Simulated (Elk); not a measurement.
# MnB: which magnetic order is lowest

Aim: find out whether MnB carries moments, and which collinear order costs least.

Program: Elk 11.2.3 (patched build). Level of theory: PBE; all-electron APW+lo, Dirac cores, scalar-relativistic bands. Results are calculated unless marked as measured.

## (1) The structure

The structure is orthorhombic, space group Pnma (No. 62). The conventional cell has a = 5.563 Å, b = 2.977 Å, c = 4.147 Å, α = 90.00°, β = 90.00°, γ = 90.00°. Nearest to Mn lie 7 B at 2.19 to 2.25 Å. Nearest to B lie 2 B at 1.80 Å and 7 Mn at 2.19 to 2.25 Å. Farther neighbours are not listed.

Structure file:

```cif
data_structure
_symmetry_space_group_name_H-M 'Pnma'
_symmetry_Int_Tables_number 62
_cell_length_a 5.5632
_cell_length_b 2.9769
_cell_length_c 4.1472
_cell_angle_alpha 90.000
_cell_angle_beta 90.000
_cell_angle_gamma 90.000
_cell_volume 68.68
loop_
_atom_site_label
_atom_site_type_symbol
_atom_site_symmetry_multiplicity
_atom_site_Wyckoff_symbol
_atom_site_fract_x
_atom_site_fract_y
_atom_site_fract_z
_atom_site_occupancy
Mn1 Mn 4 c 0.17588 0.25000 0.12083 1
B1 B 4 c 0.03410 0.25000 0.61280 1
```

## (2) Run 1 (ferro ++++)

Parallel moments need no larger cell; this start tests for a ferromagnetic state only.

The last three numbers of an atom's line are a seed field in its sphere. It points against the wanted moment and shrinks by the factor reducebf each loop.

Input file elk.in:

```
tasks
  0

xctype
  20

rgkmax
  7.0

nempty
  8

swidth
  0.001837

reducebf
  0.5

epsengy
  1e-05

maxscl
  100

lmaxi
  3

spinpol
  .true.

sppath
  './'

avec
  10.51289036145 0.00000000000 0.00000000000
  0.00000000000 5.62543121409 0.00000000000
  0.00000000000 0.00000000000 7.83715344227

atoms
  2
  'Mn.in'
  4
  0.1758800000 0.2500000000 0.1208300000   0.000000 0.000000 -0.175000
  0.3241200000 0.7500000000 0.6208300000   0.000000 0.000000 -0.175000
  0.6758800000 0.2500000000 0.3791700000   0.000000 0.000000 -0.175000
  0.8241200000 0.7500000000 0.8791700000   0.000000 0.000000 -0.175000
  'B.in'
  4
  0.0341000000 0.2500000000 0.6128000000   0.000000 0.000000 0.000000
  0.4659000000 0.7500000000 0.1128000000   0.000000 0.000000 0.000000
  0.5341000000 0.2500000000 0.8872000000   0.000000 0.000000 0.000000
  0.9659000000 0.7500000000 0.3872000000   0.000000 0.000000 0.000000

ngridk
  6 10 8
```

The run is started by

```bash
> OMP_NUM_THREADS=4 elk
```

Numbers of over 12 decimals in the logs are rounded to 6 here.

Log:

```text
Warning(init1): few empty states an atom for a second variation :    8.000000000
 they are its basis, with spin, DFT+U, afieldc (12 by default), in Hartree-Fock and RDMFT; 30 and more for pressures
Warning(gndstate): core states of species 2 leak from the muffin-tin :   0.1652522167E-03

--- INFO.OUT ---
┌─────────────────────────┐
│ Elk code version 11.2.3 │
└─────────────────────────┘

All units are atomic (Hartree, Bohr, etc.)

┌─────────────────────────────────────────────────┐
│ Ground-state run starting from atomic densities │
└─────────────────────────────────────────────────┘

Lattice vectors :
   10.51289036       0.000000000       0.000000000
   0.000000000       5.625431214       0.000000000
   0.000000000       0.000000000       7.837153442

Reciprocal lattice vectors :
  0.5976648753       0.000000000       0.000000000
   0.000000000       1.116925097       0.000000000
   0.000000000       0.000000000      0.8017177861

Unit cell volume      :    463.4856619
Brillouin zone volume :   0.5351842221

Muffin-tin inner radius fraction :   0.1000000000E-01

Nuclei treated as point charges

Species : 1 (Mn)
 parameters loaded from : Mn.in
 name : manganese
 nuclear charge    :   -25.00000000
 electronic charge :    25.00000000
 atomic mass :    100145.9370
 muffin-tin radius :    2.400000000
 number of radial points in muffin-tin :    993
 inner part over the whole radius :   0.9953723401E-02
 number on inner part of muffin-tin    :    700
 approximate nuclear radius :   0.7074591925E-04
 number of mesh points to nuclear radius :    330
 atomic positions (lattice), magnetic fields (Cartesian) :
  1 :   0.17588000  0.25000000  0.12083000    0.00000000  0.00000000 -0.17500000
  2 :   0.32412000 -0.25000000 -0.37917000    0.00000000  0.00000000 -0.17500000
  3 :  -0.32412000  0.25000000  0.37917000    0.00000000  0.00000000 -0.17500000
  4 :  -0.17588000 -0.25000000 -0.12083000    0.00000000  0.00000000 -0.17500000

Species : 2 (B)
 parameters loaded from : B.in
 name : boron
 nuclear charge    :   -5.000000000
 electronic charge :    5.000000000
 atomic mass :    19707.24742
 muffin-tin radius :    1.674372732
 number of radial points in muffin-tin :    593
 inner part over the whole radius :   0.9943139500E-02
 number on inner part of muffin-tin    :    404
 approximate nuclear radius :   0.4534157419E-04
 number of mesh points to nuclear radius :    162
 atomic positions (lattice), magnetic fields (Cartesian) :
  1 :   0.03410000  0.25000000 -0.38720000    0.00000000  0.00000000  0.00000000
  2 :   0.46590000 -0.25000000  0.11280000    0.00000000  0.00000000  0.00000000
  3 :  -0.46590000  0.25000000 -0.11280000    0.00000000  0.00000000  0.00000000
  4 :  -0.03410000 -0.25000000  0.38720000    0.00000000  0.00000000  0.00000000

Total number of atoms per unit cell :    8
Total muffin-tin volume :    310.2744845
 ratio of muffin-tin to unit cell volume :   0.6694370721

Spin treatment :
 spin-polarised
 global magnetic field (Cartesian) :    0.000000000       0.000000000       0.000000000
 collinear magnetisation in z-direction

Number of Bravais lattice symmetries :    8
Number of crystal symmetries         :    8
Crystal has inversion symmetry
Real symmetric eigensolver will be used

k-point grid :      6    10     8
k-point offset :    0.000000000       0.000000000       0.000000000
k-point set is reduced with full crystal symmetry group
Total number of k-points :      120

Muffin-tin radius times maximum |G+k| :    7.000000000
 using average radius
Maximum |G+k| for APW functions       :    3.436111745
Maximum (1/2)|G+k|²                   :    5.903431962
Maximum |G| for potential and density :    12.00000000
Constant for pseudocharge density :    7
 order of it for each species :   14  14
 order of it for pair densities of each species (exact exchange by exxq0 0: 14) :   14   5
Radial integration step length :    1

G-vector grid sizes :     42    24    30
Number of G-vectors :    13501

Maximum angular momentum used for
 APW functions            :    8
 outer part of muffin-tin :    6
 inner part of muffin-tin :    3

Total nuclear charge    :   -120.0000000
Total core charge       :    48.00000000
Total valence charge    :    72.00000000
Total excess charge     :    0.000000000
Total electronic charge :    120.0000000

Effective Wigner radius, rₛ :   0.9733196309

Number of empty states         :     64
Total number of valence states :    202
Total number of core states    :     48

Third-order local-orbitals added for an l without core states : T
Total number of local-orbitals :    120

Exchange-correlation functional :     20     0     0
 Perdew-Burke-Ernzerhof, Phys. Rev. Lett. 77, 3865 (1996)
 gradient requirement :    1
 generalised gradient approximation (GGA)

Smearing type :    3
 Fermi-Dirac
Smearing width :   0.1837000000E-02
Effective electronic temperature (K) :    580.0787206

Mixing type :    3
 Broyden mixing, J. Phys. A: Math. Gen. 17, L317 (1984)

Kohn-Sham potential initialised from atomic data

┌──────────────────────────────┐
│ Self-consistent loop started │
└──────────────────────────────┘

┌─────────────────┐
│ Loop number : 1 │
└─────────────────┘

Energies :
 Fermi                       :     0.306829
 sum of occupied eigenvalues :     -2739.3999906676
 electron kinetic            :      4774.2973816499
 core electron kinetic       :      4303.2500020929
 Coulomb                     :     -9284.9762294436
 Coulomb potential           :     -7243.4276068414
 nuclear-nuclear             :     -842.01913861181
 electron-nuclear            :     -9672.8108122857
 Hartree                     :      1229.8537214539
 Madelung                    :     -5663.2624260228
 xc potential                :     -269.88571268931
 xc effective B-field        :    -0.334451
 external B-field            :      0.000000
 exchange                    :     -218.87661787800
 correlation                 :     -5.348127
 electron entropic           :    -0.10884607580245E-02
 total energy                :     -4734.9046810783
 (external B-field energy excluded from total)

Density of states at Fermi energy :    92.37716880
 (states/Hartree/unit cell)

Estimated indirect band gap :   0.3971997049E-03
 from k-point 5 to k-point 82
Estimated direct band gap   :   0.9687714141E-03
 at k-point 6

Charges :
 core                        :    48.00000000
 valence                     :    72.00000000
 interstitial                :    8.362966171
 muffin-tins (core leakage)
  species : 1 (Mn)
   atom 1                    :    23.81501653     ( -0.2246771977E-06)
   atom 2                    :    23.81501653     ( -0.2246771977E-06)
[...]
exchange                    :     -218.94877811524
 correlation                 :     -5.348586
 electron entropic           :    -0.10453954972405E-02
 total energy                :     -4741.9458510285
 (external B-field energy excluded from total)

Density of states at Fermi energy :    88.35431075
 (states/Hartree/unit cell)

Estimated indirect band gap :   0.7784385772E-03
 from k-point 50 to k-point 54
Estimated direct band gap   :   0.1419200764E-02
 at k-point 6

Charges :
 core                        :    48.00000000
 valence                     :    72.00000000
 interstitial                :    8.335112580
 muffin-tins (core leakage)
  species : 1 (Mn)
   atom 1                    :    23.83542030     ( -0.2246774393E-06)
   atom 2                    :    23.83542030     ( -0.2246774393E-06)
   atom 3                    :    23.83542030     ( -0.2246774393E-06)
   atom 4                    :    23.83542030     ( -0.2246774393E-06)
  species : 2 (B)
   atom 1                    :    4.080801554     (  0.1657051364E-03)
   atom 2                    :    4.080801554     (  0.1657051364E-03)
   atom 3                    :    4.080801554     (  0.1657051364E-03)
   atom 4                    :    4.080801554     (  0.1657051364E-03)
 total in muffin-tins        :    111.6648874
 total calculated charge     :    119.9987891
 total charge                :    120.0000000
 error                       :   0.1210895692E-02

Moments :
 interstitial                :  -0.7470318120E-03
 muffin-tins
  species : 1 (Mn)
   atom 1                    :    2.065351286
   atom 2                    :    2.065351286
   atom 3                    :    2.065351286
   atom 4                    :    2.065351286
  species : 2 (B)
   atom 1                    :  -0.6637342225E-01
   atom 2                    :  -0.6637342225E-01
   atom 3                    :  -0.6637342225E-01
   atom 4                    :  -0.6637342225E-01
 total in muffin-tins        :    7.995911454
 total moment                :    7.995164422

RMS change in Kohn-Sham potential (target) :    5.619112788     (  0.1000000000E-05)
Absolute change in total energy (target)   :    7.041169950     (  0.1000000000E-04)

[... loops 3 to 18 left out ...]

┌──────────────────┐
│ Loop number : 19 │
└──────────────────┘

Energies :
 Fermi                       :     0.385327
 sum of occupied eigenvalues :     -2730.4104602737
 electron kinetic            :      4791.3297903167
 core electron kinetic       :      4302.9915077395
 Coulomb                     :     -9299.7894653715
 Coulomb potential           :     -7229.0928605650
 nuclear-nuclear             :     -842.01913861181
 electron-nuclear            :     -9717.0897300852
 Hartree                     :      1259.3194033255
 Madelung                    :     -5685.2430350889
 xc potential                :     -292.32539475278
 xc effective B-field        :    -0.321994
 external B-field            :      0.000000
 exchange                    :     -220.34329224069
 correlation                 :     -5.365532
 electron entropic           :    -0.11141178409996E-02
 total energy                :     -4734.1696132611
 (external B-field energy excluded from total)

Density of states at Fermi energy :    98.00077346
 (states/Hartree/unit cell)

Estimated indirect band gap :   0.3246832265E-03
 from k-point 49 to k-point 109
Estimated direct band gap   :   0.2027517725E-02
 at k-point 54

Charges :
 core                        :    48.00000000
 valence                     :    72.00000000
 interstitial                :    7.771406128
 muffin-tins (core leakage)
  species : 1 (Mn)
   atom 1                    :    24.29133974     ( -0.2246776489E-06)
   atom 2                    :    24.29133974     ( -0.2246776489E-06)
   atom 3                    :    24.29133974     ( -0.2246776489E-06)
   atom 4                    :    24.29133974     ( -0.2246776489E-06)
  species : 2 (B)
   atom 1                    :    3.765808728     (  0.1652522212E-03)
   atom 2                    :    3.765808728     (  0.1652522212E-03)
   atom 3                    :    3.765808728     (  0.1652522212E-03)
   atom 4                    :    3.765808728     (  0.1652522212E-03)
 total in muffin-tins        :    112.2285939
 total calculated charge     :    119.9986236
 total charge                :    120.0000000
 error                       :   0.1376366693E-02

Moments :
 interstitial                :  -0.8165521617E-01
 muffin-tins
  species : 1 (Mn)
   atom 1                    :    2.002296302
   atom 2                    :    2.002296302
   atom 3                    :    2.002296302
   atom 4                    :    2.002296302
  species : 2 (B)
   atom 1                    :  -0.7805249627E-01
   atom 2                    :  -0.7805249627E-01
   atom 3                    :  -0.7805249627E-01
   atom 4                    :  -0.7805249627E-01
 total in muffin-tins        :    7.696975224
 total moment                :    7.615320007

RMS change in Kohn-Sham potential (target) :   0.6019019959E-06 (  0.1000000000E-05)
Absolute change in total energy (target)   :   0.4025670933E-05 (  0.1000000000E-04)

Convergence targets achieved

┌──────────────────┐
│ Loop number : 20 │
└──────────────────┘

Energies :
 Fermi                       :     0.385327
 sum of occupied eigenvalues :     -2730.4104394989
 electron kinetic            :      4791.3297847162
 core electron kinetic       :      4302.9915201250
 Coulomb                     :     -9299.7894368803
 Coulomb potential           :     -7229.0928719886
 nuclear-nuclear             :     -842.01913861181
 electron-nuclear            :     -9717.0896614010
 Hartree                     :      1259.3193631326
 Madelung                    :     -5685.2430008860
 xc potential                :     -292.32535607830
 xc effective B-field        :    -0.321996
 external B-field            :      0.000000
 exchange                    :     -220.34329114138
 correlation                 :     -5.365532
 electron entropic           :    -0.11140982534268E-02
 total energy                :     -4734.1695891118
 (external B-field energy excluded from total)

Density of states at Fermi energy :    97.99879422
 (states/Hartree/unit cell)

Estimated indirect band gap :   0.3246253387E-03
 from k-point 49 to k-point 109
Estimated direct band gap   :   0.2027966339E-02
 at k-point 54

Charges :
 core                        :    48.00000000
 valence                     :    72.00000000
 interstitial                :    7.771406982
 muffin-tins (core leakage)
  species : 1 (Mn)
   atom 1                    :    24.29133915     ( -0.2246776685E-06)
   atom 2                    :    24.29133915     ( -0.2246776685E-06)
   atom 3                    :    24.29133915     ( -0.2246776685E-06)
   atom 4                    :    24.29133915     ( -0.2246776685E-06)
  species : 2 (B)
   atom 1                    :    3.765809101     (  0.1652522167E-03)
   atom 2                    :    3.765809101     (  0.1652522167E-03)
   atom 3                    :    3.765809101     (  0.1652522167E-03)
   atom 4                    :    3.765809101     (  0.1652522167E-03)
 total in muffin-tins        :    112.2285930
 total calculated charge     :    119.9986236
 total charge                :    120.0000000
 error                       :   0.1376364565E-02

Moments :
 interstitial                :  -0.8165716747E-01
 muffin-tins
  species : 1 (Mn)
   atom 1                    :    2.002303209
   atom 2                    :    2.002303209
   atom 3                    :    2.002303209
   atom 4                    :    2.002303209
  species : 2 (B)
   atom 1                    :  -0.7805322288E-01
   atom 2                    :  -0.7805322288E-01
   atom 3                    :  -0.7805322288E-01
   atom 4                    :  -0.7805322288E-01
 total in muffin-tins        :    7.696999944
 total moment                :    7.615342776

┌──────────────────────────────┐
│ Self-consistent loop stopped │
└──────────────────────────────┘

Warning : core states of species 2 leak from the muffin-tin :   0.1652522167E-03

Wrote STATE.OUT
```

Run time: 19 min. Hardware: 4 threads of Arm Neoverse V2, shared host; peak memory 0.66 GiB.

Spin moment in the muffin-tin sphere by atom:

| atom | spin moment in the muffin-tin sphere (μB) |
| --- | --- |
| Mn1 | 2.00 |
| Mn2 | 2.00 |
| Mn3 | 2.00 |
| Mn4 | 2.00 |
| B5 | -0.08 |
| B6 | -0.08 |
| B7 | -0.08 |
| B8 | -0.08 |

Read from the output:

| Quantity | Value |
| --- | --- |
| density of states at the Fermi level | 3.601 states/eV/cell |
| moment between the spheres | -0.08166 μB |
| magnetization | 7.615 μB |
| final state | ferromagnetic |

After 20 cycles the largest moment stands at 2.00 μB.

(Part 1 of 2 ends here.)

[Logs and program files are shortened in this print: banners, set-up blocks, solver, clock and traceback lines can be left out without a mark of their own.]

[Logs are printed without paths, hosts, clocks, repeated set-up lines and the standing remarks that a program may print on its own settings, such as how far it seeks lower states.]

[Hosts, paths, dates, database ids (printed as entryN), source tags and the programs' standing remarks are cut or masked in the printed files.]

[Where a cell is said to come from a database of computed structures, the database is the Materials Project.]
